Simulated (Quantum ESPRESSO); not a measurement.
# InAs (F-43m): converging a phonon run, part 3 of 3

Which settings are enough for the phonons of InAs (F-43m)?

Quantum ESPRESSO 7.5; DFT LDA, scalar-relativistic, plane waves, GBRV ultrasoft pseudopotentials.

So far. Step 15 (Zone-centre response, k mesh 12×12×12): The highest optical mode lies at 217.3 cm⁻¹, -0.0 from the run before. Step 17 (Linear response at Γ, k mesh 14×14×14): The highest optical mode lies at 217.2 cm⁻¹, -0.0 from the run before. The relaxed cell has a = 6.021 Å (conventional setting).

The database entry behind the starting cell differs from later determinations by our own check (about 0.4 % short), so it need not match the best structure at ambient conditions.

### 18. Ground state, k mesh 16×16×16

scf.in reads:

```
 &control
    calculation='scf',
    prefix='x',
    outdir='./tmp',
    pseudo_dir='./pseudo',
    tprnfor=.true.,
    tstress=.true.,
 /
 &system
    ibrav=2,
    celldm(1)=11.37769479,
    nat=2,
    ntyp=2,
    ecutwfc=50.0,
    ecutrho=400.0,
    occupations='smearing',
    smearing='mv',
    degauss=0.02,
 /
 &electrons
    conv_thr=1.0d-12,
    mixing_beta=0.7,
    electron_maxstep=100,
 /
ATOMIC_SPECIES
 In    114.8180  In.upf
 As     74.9216  As.upf
ATOMIC_POSITIONS crystal
 In     0.000000000   0.000000000   0.000000000
 As     0.250000000   0.250000000   0.250000000
K_POINTS automatic
 16 16 16 0 0 0
```

Launch:

```sh
$ OMP_NUM_THREADS=1 mpirun -n 8 pw.x -nk 8 -in scf.in > scf.out
```

The program printed:

```text
[banners, grids, parts of the stress and lines that vanish by symmetry left out]
[banner, memory and clock lines left out]
Program PWSCF v.7.5

[...]
kinetic-energy cutoff     =      50.0000  Ry
     charge density cutoff     =     400.0000  Ry
     scf convergence threshold =      1.0E-12
[...]
Exchange-correlation= SLA  PZ   NOGX NOGC
                           (   1   1   0   0   0   0   0)
[...]
24 Sym. Ops. (no inversion) found
[...]
number of k points=   145  Marzari-Vanderbilt smearing, width (Ry)=  0.0200
[...]
End of self-consistent calculation
[...]
the Fermi energy is     6.9682 ev
[...]
!    total energy              =    -172.94952289 Ry
[...]
convergence has been achieved in  11 iterations
[...]
atom    1 type  1   force =     0.00000000    0.00000000    0.00000000
     atom    2 type  2   force =     0.00000000    0.00000000    0.00000000
     Total force =     0.000000     Total SCF correction =     0.000000
[...]
total   stress  (Ry/bohr**3)                   (kbar)     P=        3.25
[...]
XML data file, charge density, pseudopotentials, collected wavefunctions
```

It took 14 s on 8 MPI ranks of Arm Neoverse V2, shared host; 1.9 min of CPU time.

### 19. Linear response at Γ, k mesh 16×16×16

It starts from a fresh copy of the ground state of step 18.

ph.in reads:

```
phonons
 &inputph
    prefix='x',
    outdir='./tmp',
    fildyn='s.dyn',
    tr2_ph=1.0d-18,
    alpha_mix(1)=0.4,
    nmix_ph=8,
 /
0.000000000000 0.000000000000 0.000000000000
```

Launch:

```sh
$ OMP_NUM_THREADS=1 mpirun -n 8 ph.x -nk 8 -in ph.in > ph.out
```

The program printed:

```text
[banners, grids, parts of the stress and lines that vanish by symmetry left out]
[banner, memory and clock lines left out]
Program PHONON v.7.5

[...]
Exchange-correlation= PZ
                           (   1   1   0   0   0   0   0)
[...]
kinetic-energy cut-off    =      50.0000  Ry
     charge density cut-off    =     400.0000  Ry
     convergence threshold     =      1.0E-18
[...]
Exchange-correlation= PZ
                           (   1   1   0   0   0   0   0)
[...]
q = (   0.0000000   0.0000000   0.0000000 )
     25 Sym.Ops. (with q -> -q+G )
     G cutoff = 1311.6224  (  49757 G-vectors)     FFT grid: ( 54, 54, 54)
     G cutoff =  655.8112  (  17477 G-vectors)  smooth grid: ( 40, 40, 40)
     number of k points=   145  Marzari-Vanderbilt smearing, width (Ry)=  0.0200
[...]
Mode symmetry, T_d (-43m)  point group:
[...]
Representation #   1 modes #   1   2   3
[...]
End of self-consistent calculation
     Convergence has been achieved
     Representation #   2 modes #   4   5   6
[...]
End of self-consistent calculation
     Convergence has been achieved
[...]
q = (    0.000000000   0.000000000   0.000000000 )
[...]
freq (    1) =      -0.178224 [THz] =      -5.944912 [cm-1]
     freq (    2) =      -0.178224 [THz] =      -5.944912 [cm-1]
     freq (    3) =      -0.178224 [THz] =      -5.944912 [cm-1]
     freq (    4) =       6.512551 [THz] =     217.235310 [cm-1]
     freq (    5) =       6.512551 [THz] =     217.235310 [cm-1]
     freq (    6) =       6.512551 [THz] =     217.235310 [cm-1]
[...]
Mode symmetry, T_d (-43m)  point group:
     freq (   1-   3) =         -5.9  [cm-1]   --> T_2  G_15 P_4   I+R
     freq (   4-   6) =        217.2  [cm-1]   --> T_2  G_15 P_4   I+R
```

Run time: 3.2 min. Hardware: 8 MPI ranks.

The highest optical mode lies at 217.2 cm⁻¹, -0.0 from the run before.

### 20. The series together: k divisions

No sum rule. Series, by row:

```
k divisions (longest)  mode 1 (cm⁻¹)  mode 2 (cm⁻¹)  mode 3 (cm⁻¹)  mode 4 (cm⁻¹)  mode 5 (cm⁻¹)  mode 6 (cm⁻¹)  pressure (GPa)  CPU time (s)
                    4          -5.91          -5.91          -5.91          212.8          212.8          212.8             0.8         302.6
                    6          -5.98          -5.98          -5.98            211            211            211            0.28         382.9
                    8          -5.94          -5.94          -5.94          212.9          212.9          212.9            0.22         533.7
                   10          -5.92          -5.92          -5.92          217.3          217.3          217.3            0.36         677.4
                   12          -5.93          -5.93          -5.93          217.3          217.3          217.3            0.33         895.9
                   14          -5.95          -5.95          -5.95          217.2          217.2          217.2            0.32          1199
                   16          -5.94          -5.94          -5.94          217.2          217.2          217.2            0.33          1643
```

Shifts of the modes along the series. The frequency less that of the tightest run, optical mode 1 by k divisions:

```
k divisions  frequency less that of the tightest run, optical mode 1 (cm⁻¹)
       4.00                                                           -4.47
       6.00                                                           -6.23
       8.00                                                           -4.33
      10.00                                                            0.05
      12.00                                                            0.03
      14.00                                                            0.01
      16.00                                                               0
```

The optical modes lie up to 6.2 cm⁻¹ from the reference run of the series, and 0.01 cm⁻¹ in the run next to it. These are the frequencies of ph.x before the sum rule.

### 21. Summary of results

| Property | Result |
| --- | --- |
| space group after relaxation | F-43m |
| volume per atom | 27.3 Å³ |
| highest optical zone-centre mode (no LO-TO term) | 217.4 cm⁻¹ |
| imaginary optical modes at the zone centre (no q mesh in this session) | none |
| shift between the two tightest values of k divisions | 0.0100 cm⁻¹ |

**Reading.** The step to the tightest k divisions moves no mode (acoustic ones at Γ apart) by more than 0.05 cm⁻¹, and from k divisions 10 on these modes hold within 1 cm⁻¹ of the tightest run. Over the series in k divisions the highest listed mode runs from 211.0 to 217.3 cm⁻¹ and the CPU time spans a factor of 5.4. At the LDA level the optical modes of InAs (F-43m) at the zone centre lie at 217 cm⁻¹. The base run is for a cell under 0.36 GPa; after a relaxation such a stress comes from settings that changed since (cutoff, k mesh or smearing). These are harmonic frequencies at zero temperature: anharmonic shifts and linewidths and thermal expansion are left out. In a metal the frequencies hang on the k mesh and the smearing, most of all near Kohn anomalies. This level closes the gap of a semiconductor at Γ; on a mesh that holds Γ the partly filled states there soften the zone-centre modes by up to a few per cent.

[Host names and launcher messages were left out of these logs when they were recorded.]

[Logs are printed without paths, hosts, clocks, repeated set-up lines and the standing remarks that a program may print on its own settings, such as how far it seeks lower states.]

[Hosts, paths, dates, database ids (printed as entryN), source tags and the programs' standing remarks are cut or masked in the printed files.]
